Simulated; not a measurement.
# How AgBr (Fm-3m) expands on warming, part 2 of 4

Wanted: α(T), C_P(T) and B(T) of AgBr in the quasi-harmonic approximation.

Measurements to reproduce:
- volume expansion coefficient 102.3 1e-6/K near room temperature (given in “Descriptors for thermal expansion in solids”, 2017, arXiv:1701.03966)

DFT LDA, scalar-relativistic, plane waves, PAW (the session's first sound run).

So far. Step 2 (A first coarse run): The start is under -4.2 GPa at this level and looks like an insulator or semiconductor on this mesh. Step 4 (Tight relaxation): The residual pressure is 1.7e-4 GPa, small enough for phonons.

The database entry behind the starting cell differs from later determinations by our own check (about 0.6 % short of the room-temperature cell), so it need not match the best structure at ambient conditions.

### 5. The quasi-harmonic study, q-mesh 2×2×2

Thermal expansion follows from how the free energy of the vibrations (and of the electrons in a metal) changes with strain, so the program makes strained cells, their phonons and a fit in one run.

input.yaml

```yaml
crystal:
  lattice:
    - [0.0, 2.7918931813, 2.7918931813]
    - [2.7918931813, 0.0, 2.7918931813]
    - [2.7918931813, 2.7918931813, 0.0]
  atoms:
    - { symbol: Ag, position: [0.0, 0.0, 0.0] }
    - { symbol: Br, position: [0.5, 0.5, 0.5] }
kpoints:
  mp_grid: { grid: [12, 12, 12] }
hamiltonian:
  xc: lda
scf:
  occupations: { method: fixed }
output:
  eigenvalues: true
phonons:
  method: dfpt
  qmesh: [2, 2, 2]
  temperatures: { t_max: 500.0, t_step: 25 }
  thermal_expansion: {}
```

Launch:

```
$ dft run input.yaml --threads 4 --pin off --max-ram 16384MiB --backend cpu --events-out ev --progress --plain --runs-dir out
```

Numbers of over 12 decimals in the logs are rounded to 6 here.

Output:

```text
[...]
Crystal: 2 atoms, lattice volume = 43.524 Å³
Basis set: ecut = 487.2 eV, 1067 PW (Γ), exchange–correlation on 60×60×60 points (8 copies of the dense FFT grid, shifted against one another)
Bands: 17, of which v1, the nominal top of the filled ones, is band 13 counted from 1 (12 counted from 0)
Symmetry: 48 space group operations
[...]
k-points: 72 of 1728
[...]
SCF iter   1: F=—  HF=-10152.481950 eV  |F-HF|=—  |Δ(HF+E_count)|=         —  Δρ=9.80e-3  dr2=3.36e-2  ethr=1.77e-3  ⟨swp⟩=5.0  Hψ=5120  notcnv=0  defer=139
[...]
SCF iter   8: F=-10152.473551 eV  HF=-10152.473551 eV  |F-HF|=0.00e0  |Δ(HF+E_count)|=  1.82e-11  Δρ=4.68e-8  dr2=5.97e-13  ethr=1.00e-12  ⟨swp⟩=8.1  Hψ=6842  notcnv=0
SCF 1 converged in 8 iterations: F = -10152.473551 eV  dr2 = 5.97e-13
[...]
relax step   1: F+E_penalty+E_count = -10152.47355120 eV  Δ(F+E_penalty+E_count) = +0.000e0 eV  max|allowed force component| = 5.489e-30 eV/Å  Δτ_max = 0.0000 Å  (8 SCF iters, accepted)
SCF converged after 8 iterations
Free energy (F): -10152.473551 eV
[...]
Internal energy: -10152.473551 eV  (E = F + TS)
E sigma→0 (E₀):  -10152.473551 eV
Fermi energy:    9.344433 eV
[...]
--- Stress (GPa, compression-positive) ---
        0.001205      -0.000000      -0.000000
       -0.000000       0.001205      -0.000000
        0.000000      -0.000000       0.001205
  P = ⅓ Tr σ = 0.0012 GPa (0.012 kbar)
--- Band table (eV; the first three rows and the last of 72) ---
  k-point 0: bands = [... 9 lower, 6.0978, 7.1017, 7.1017, 7.1017, 9.7272, 19.1840, 19.1840, 19.1840]
  k-point 1: bands = [... 9 lower, 6.1203, 6.8345, 7.3827, 7.3827, 10.2161, 18.2828, 19.0619, 19.0619]
  k-point 2: bands = [... 9 lower, 6.1881, 6.6435, 7.9016, 7.9016, 11.1803, 17.1626, 18.3700, 18.3700]
  k-point 71: bands = [... 9 lower, 6.6520, 6.7048, 6.7048, 7.4818, 13.0766, 16.2901, 16.8688, 16.8688]
── thermal expansion: 3 new cells, 3 in all ──
thermal expansion: relaxation of cell 2
thermal expansion: relaxation of cell 3
── thermal expansion: 2 new cells, 5 in all ──
thermal expansion: relaxation of cell 4
thermal expansion: lower-state search of cell 4
thermal expansion: electrons of cell 4
thermal expansion: phonons of cell 4
thermal expansion: relaxation of cell 5
thermal expansion: electrons of cell 1
thermal expansion: electrons of cell 2
thermal expansion: electrons of cell 3
thermal expansion: electrons of cell 5
thermal expansion: phonons of cell 5
── thermal expansion: 5 new cells, 10 in all ──
thermal expansion: relaxation of cell 6
thermal expansion: relaxation of cell 7
thermal expansion: relaxation of cell 8
thermal expansion: relaxation of cell 9
thermal expansion: relaxation of cell 10
thermal expansion: electrons of cell 6
thermal expansion: electrons of cell 7
thermal expansion: electrons of cell 8
thermal expansion: electrons of cell 9
thermal expansion: electrons of cell 10
thermal expansion: phonons of cell 6
thermal expansion: phonons of cell 7
── thermal expansion: 1 new cells, 11 in all ──
thermal expansion: relaxation of cell 11
thermal expansion: electrons of cell 11
thermal expansion: phonons of cell 11
WARN: thermal expansion: narrow_supercell: the supercell is narrow for a crystal that has a band gap and may be polar, so the expansion can be far off: type phonons.supercell or phonons.qmesh [3, 3, 3] or more in a new run
WARN: thermal expansion: vibrations_at_or_below_zero in the phonons of 1 cell: 11
--- Relaxed structure (1 steps of the walk, 1 accepted, 0 SCFs on fresh bases) ---
  F+E_penalty+E_count = -10152.47355120 eV   max|allowed force component| = 5.489e-30 eV/Å
  atoms:
    - { symbol: Ag, position: [0.0, 0.0, 0.0] }
    - { symbol: Br, position: [0.5, 0.5, 0.5] }
--- Thermal expansion: 11 cells in 4 rounds, 0 GPa ---
  no lower state was reached at cell 4
  without vibrations: a 3.94836, b 3.94836, c 3.94836 Å, V 43.5247 Å³, B 63.30 GPa
  at 0 K: a 3.95468, b 3.95468, c 3.95468 Å, V 43.7340 Å³, B 61.89 GPa
  zero-point expansion: a +0.160, b +0.160, c +0.160, V +0.481 %
      T/K        a/Å        b/Å        c/Å       V/Å³ | expansion of a, b, c, V (1e-6/K)   | that of V in the mean from 25 °C | C_P, C_V (J/mol K of the cell) | B_T, B_S (GPa)
     0.00    3.95468    3.95468    3.95468    43.7340 |    0.00    0.00    0.00    0.00 |   73.13 |     0.000     0.000 |    61.89    61.89
    50.00    3.95585    3.95585    3.95585    43.7727 |   14.67   14.67   14.67   44.02 |   84.38 |    32.494    32.338 |    61.10    61.39
   100.00    3.95969    3.95969    3.95969    43.9004 |   22.68   22.68   22.68   68.05 |   91.25 |    44.769    44.049 |    58.79    59.75
   150.00    3.96458    3.96458    3.96458    44.0632 |   26.45   26.45   26.45   79.35 |   97.48 |    48.569    47.172 |    55.71    57.36
   200.00    3.97017    3.97017    3.97017    44.2499 |   30.02   30.02   30.02   90.06 |  104.59 |    50.601    48.360 |    51.84    54.24
   250.00    3.97657    3.97657    3.97657    44.4643 |   34.73   34.73   34.73  104.19 |  113.58 |    52.342    48.925 |    47.01    50.29
   298.15    3.98385    3.98385    3.98385    44.7088 |   41.80   41.80   41.80  125.39 |       - |    54.424    49.228 |    41.17    45.51
   325.00    3.98863    3.98863    3.98863    44.8700 |   47.90   47.90   47.90  143.71 |  134.23 |    56.094    49.343 |    37.22    42.31
   375.00    4.00006    4.00006    4.00006    45.2570 |   70.34   70.34   70.34  211.02 |  159.55 |    62.127    49.500 |    27.74    34.82
   425.00    4.02239    4.02239    4.02239    46.0190 |  222.51  222.51  222.51  667.54 |  231.01 |   105.438    49.619 |    10.64    22.60
   475.00  the crystal comes to no rest above 425 K within reach of its cells
   500.00  the crystal comes to no rest above 425 K within reach of its cells
  the static fit leaves 0.000 meV an atom of the energies and, of the stresses, 0.000 GPa of each cell's largest along a strain (root mean squares over the cells), whose Pulay part it has at -0.021 GPa
  vibrations' free energy: its fit passes through its cells
  the electrons' free energy at temperature is in it; its fit leaves 0.0000 meV an atom at the most
  free energies summed between the sampled wave vectors
  estimated error of the fitted expansion in any direction: up to 2571322.043e-6/K, at 425 K, with few degrees of freedom (an estimate, not a bound: it was exceeded on models of known expansion)
  by sums over the sampled wave vectors an expansion of the volume parts by up to 21.53e-6/K
  by a static energy of one degree less an expansion of the volume parts by up to 10.07e-6/K
  vibrations at or below zero in cell 11 at the wave vectors that are sampled (1.000 modes a cell, the lowest at -19.5 cm⁻¹): the cell is left out of the free energy
  vibrations at or below zero in cell 11 between the wave vectors that are sampled (0.055 modes a cell, the lowest at -19.5 cm⁻¹): the cell is left out of the free energy
  band gaps on the cells' k-points are 0.375 to 0.394 eV
  narrow_supercell: the supercell is narrow for a crystal that has a band gap and may be polar, so the expansion can be far off: type phonons.supercell or phonons.qmesh [3, 3, 3] or more in a new run
  vibrations_at_or_below_zero in the phonons of 1 cell: 11
```

Elapsed: 4.7 min, on 4 threads of Intel Xeon Platinum 8488C (Sapphire Rapids), shared host; peak memory 1.3 GiB; 17 min of CPU time.

This step gave:

```yaml
pressure: 0.001205 GPa
gap_on_the_k_mesh: 0.3828 eV
volume_expansion_coefficient_at_298_k: 125.4 1e-6/K
c_p_at_298_k: 27.21 J/mol-atom/K
entropy_at_298_k: 53.36 J/mol-atom/K
isothermal_bulk_modulus_at_298_k: 41.17 GPa
grueneisen_parameter_at_298_k: 2.823
volume_at_298_k: 22.35 Å³/atom
principal_linear_expansion_coefficients_at_298_k: 41.8, 41.8, 41.8 1e-6/K
```

Strained cells of the study; zero-point energy where phonons were solved; the pressures are stresses at a fixed cutoff and can carry an offset from the finite basis. Expansion cells, by row:

| cell | \|a\| (Å) | \|b\| (Å) | \|c\| (Å) | V (Å³/atom) | E - E_lowest (meV/atom) | pressure, compression positive (GPa) | gap (eV) | zero-point energy (meV/atom) |
| --- | --- | --- | --- | --- | --- | --- | --- | --- |
| 1 | 3.948 | 3.948 | 3.948 | 21.76 | 0 | -0.019 | 0.3828 | - |
| 2 | 3.98 | 3.98 | 3.98 | 22.29 | 2.389 | -1.44 | 0.3774 | - |
| 3 | 3.917 | 3.917 | 3.917 | 21.25 | 2.526 | 1.592 | 0.3914 | - |
| 4 | 3.949 | 3.949 | 3.949 | 21.77 | 0.001 | -0.04 | 0.3827 | 15.15 |
| 5 | 3.969 | 3.969 | 3.969 | 22.1 | 0.987 | -0.949 | 0.379 | 14.53 |
| 6 | 3.997 | 3.997 | 3.997 | 22.58 | 5.662 | -2.146 | 0.3759 | 13.62 |
| 7 | 4.022 | 4.022 | 4.022 | 23 | 12.42 | -3.049 | 0.3752 | 12.83 |
| 8 | 3.91 | 3.91 | 3.91 | 21.13 | 3.895 | 2.005 | 0.394 | - |
| 9 | 3.929 | 3.929 | 3.929 | 21.45 | 0.939 | 0.943 | 0.3877 | - |
| 10 | 4.054 | 4.054 | 4.054 | 23.56 | 24.8 | -4.09 | 0.3769 | - |
| 11 | 4.041 | 4.041 | 4.041 | 23.33 | 19.25 | -3.681 | 0.3758 | 12.18 |

Quasi-harmonic; a, b, c are the run's own cell vectors. Expansion, by row:

| T (K) | a (Å) | b (Å) | c (Å) | alpha (deg) | beta (deg) | gamma (deg) | cell volume (Å³/cell) | alpha_a (1e-6/K) | alpha_b (1e-6/K) | alpha_c (1e-6/K) | alpha_V (1e-6/K) | C_P (J/mol-atom/K) | C_V (J/mol-atom/K) | S (J/mol-atom/K) | B_T (GPa) | B_S (GPa) | Grueneisen | extrapolation | fit error (1e-6/K) |
| --- | --- | --- | --- | --- | --- | --- | --- | --- | --- | --- | --- | --- | --- | --- | --- | --- | --- | --- | --- |
| 0 | 3.955 | 3.955 | 3.955 | 60 | 60 | 60 | 43.73 | 0 | 0 | 0 | 0 | 0 | 0 | 0 | 61.89 | 61.89 | - | 0 | 0 |
| 25 | 3.955 | 3.955 | 3.955 | 60 | 60 | 60 | 43.74 | 5.32 | 5.32 | 5.32 | 15.95 | 7.932 | 7.927 | 4.344 | 61.81 | 61.85 | 1.638 | 0 | 3.95 |
| 50 | 3.956 | 3.956 | 3.956 | 60 | 60 | 60 | 43.77 | 14.67 | 14.67 | 14.67 | 44.02 | 16.25 | 16.17 | 12.67 | 61.1 | 61.39 | 2.192 | 0 | 2.97 |
| 75 | 3.958 | 3.958 | 3.958 | 60 | 60 | 60 | 43.83 | 19.79 | 19.79 | 19.79 | 59.36 | 20.35 | 20.14 | 20.14 | 60.05 | 60.67 | 2.335 | 0 | 11.24 |
| 100 | 3.96 | 3.96 | 3.96 | 60 | 60 | 60 | 43.9 | 22.68 | 22.68 | 22.68 | 68.05 | 22.38 | 22.02 | 26.3 | 58.79 | 59.75 | 2.401 | 0 | 18.53 |
| 125 | 3.962 | 3.962 | 3.962 | 60 | 60 | 60 | 43.98 | 24.71 | 24.71 | 24.71 | 74.14 | 23.54 | 23.01 | 31.43 | 57.34 | 58.64 | 2.446 | 0 | 23.98 |
| 150 | 3.965 | 3.965 | 3.965 | 60 | 60 | 60 | 44.06 | 26.45 | 26.45 | 26.45 | 79.35 | 24.28 | 23.59 | 35.8 | 55.71 | 57.36 | 2.487 | 0 | 26.98 |
| 175 | 3.967 | 3.967 | 3.967 | 60 | 60 | 60 | 44.15 | 28.16 | 28.16 | 28.16 | 84.49 | 24.84 | 23.94 | 39.58 | 53.88 | 55.9 | 2.528 | 0 | 26.74 |
| 200 | 3.97 | 3.97 | 3.97 | 60 | 60 | 60 | 44.25 | 30.02 | 30.02 | 30.02 | 90.06 | 25.3 | 24.18 | 42.93 | 51.84 | 54.24 | 2.573 | 0 | 22.08 |
| 225 | 3.973 | 3.973 | 3.973 | 60 | 60 | 60 | 44.35 | 32.16 | 32.16 | 32.16 | 96.47 | 25.73 | 24.34 | 45.93 | 49.56 | 52.38 | 2.623 | 0 | 11.09 |
| 250 | 3.977 | 3.977 | 3.977 | 60 | 60 | 60 | 44.46 | 34.73 | 34.73 | 34.73 | 104.2 | 26.17 | 24.46 | 48.67 | 47.01 | 50.29 | 2.681 | 0 | 10.12 |
| 275 | 3.98 | 3.98 | 3.98 | 60 | 60 | 60 | 44.59 | 37.95 | 37.95 | 37.95 | 113.9 | 26.66 | 24.55 | 51.19 | 44.15 | 47.95 | 2.749 | 0 | 46.61 |
| 298.1 | 3.984 | 3.984 | 3.984 | 60 | 60 | 60 | 44.71 | 41.8 | 41.8 | 41.8 | 125.4 | 27.21 | 24.61 | 53.36 | 41.17 | 45.51 | 2.823 | 0 | 103.7 |
| 300 | 3.984 | 3.984 | 3.984 | 60 | 60 | 60 | 44.72 | 42.15 | 42.15 | 42.15 | 126.5 | 27.26 | 24.62 | 53.53 | 40.91 | 45.31 | 2.83 | 0 | 109.6 |
| 325 | 3.989 | 3.989 | 3.989 | 60 | 60 | 60 | 44.87 | 47.9 | 47.9 | 47.9 | 143.7 | 28.05 | 24.67 | 55.74 | 37.22 | 42.31 | 2.929 | 0 | 221 |
| 350 | 3.994 | 3.994 | 3.994 | 60 | 60 | 60 | 45.04 | 56.37 | 56.37 | 56.37 | 169.1 | 29.18 | 24.71 | 57.86 | 32.92 | 38.87 | 3.055 | 0 | 427.8 |
| 375 | 4 | 4 | 4 | 60 | 60 | 60 | 45.26 | 70.34 | 70.34 | 70.34 | 211 | 31.06 | 24.75 | 59.93 | 27.74 | 34.82 | 3.224 | 0 | 829.6 |
| 400 | 4.008 | 4.008 | 4.008 | 60 | 60 | 60 | 45.54 | 99.14 | 99.14 | 99.14 | 297.4 | 35.02 | 24.78 | 62.04 | 21.1 | 29.82 | 3.473 | 0 | 1186 |
| 425 | 4.022 | 4.022 | 4.022 | 60 | 60 | 60 | 46.02 | 222.5 | 222.5 | 222.5 | 667.5 | 52.72 | 24.81 | 64.51 | 10.64 | 22.6 | 3.965 | 0.01 | 2571320 |

The expansion coefficient by temperature; values in 1e-6/K:

| temperature (K) | volume | principal 1 |
| --- | --- | --- |
| 0 | 0 | 0 |
| 25 | 15.9 | 5.32 |
| 50 | 44.0 | 14.7 |
| 75 | 59.4 | 19.8 |
| 100 | 68.0 | 22.7 |
| 125 | 74.1 | 24.7 |
| 150 | 79.3 | 26.4 |
| 175 | 84.5 | 28.2 |
| 200 | 90.1 | 30.0 |
| 225 | 96.5 | 32.2 |
| 250 | 104 | 34.7 |
| 275 | 114 | 38.0 |
| 298 | 125 | 41.8 |
| 300 | 126 | 42.1 |
| 325 | 144 | 47.9 |
| 350 | 169 | 56.4 |
| 375 | 211 | 70.3 |
| 400 | 297 | 99.1 |
| 425 | 668 | 223 |

At 298 K the volume expansion is 125 × 10⁻⁶/K and B_T is 41.2 GPa. The log warns that this q-mesh is too narrow, so the figure can be far off. The program raised the cutoff to 487.2 eV by itself: with no cutoff typed, the study takes about 1.16 times the default for its relaxations and scales it with the volume for the phonons.

[end of part 2 of 4]

[Logs are printed without paths, hosts, clocks, repeated set-up lines and the standing remarks that a program may print on its own settings, such as how far it seeks lower states.]

[Hosts, paths, dates, database ids (printed as entryN), source tags and the programs' standing remarks are cut or masked in the printed files.]

[A step with changed settings may run another functional than the one named; its input shows which.]

[Pressures of single members of a volume series are the stress at the run's cutoff; with an incomplete basis they can lie off −dE/dV of the same runs, and they are not shown converged.]
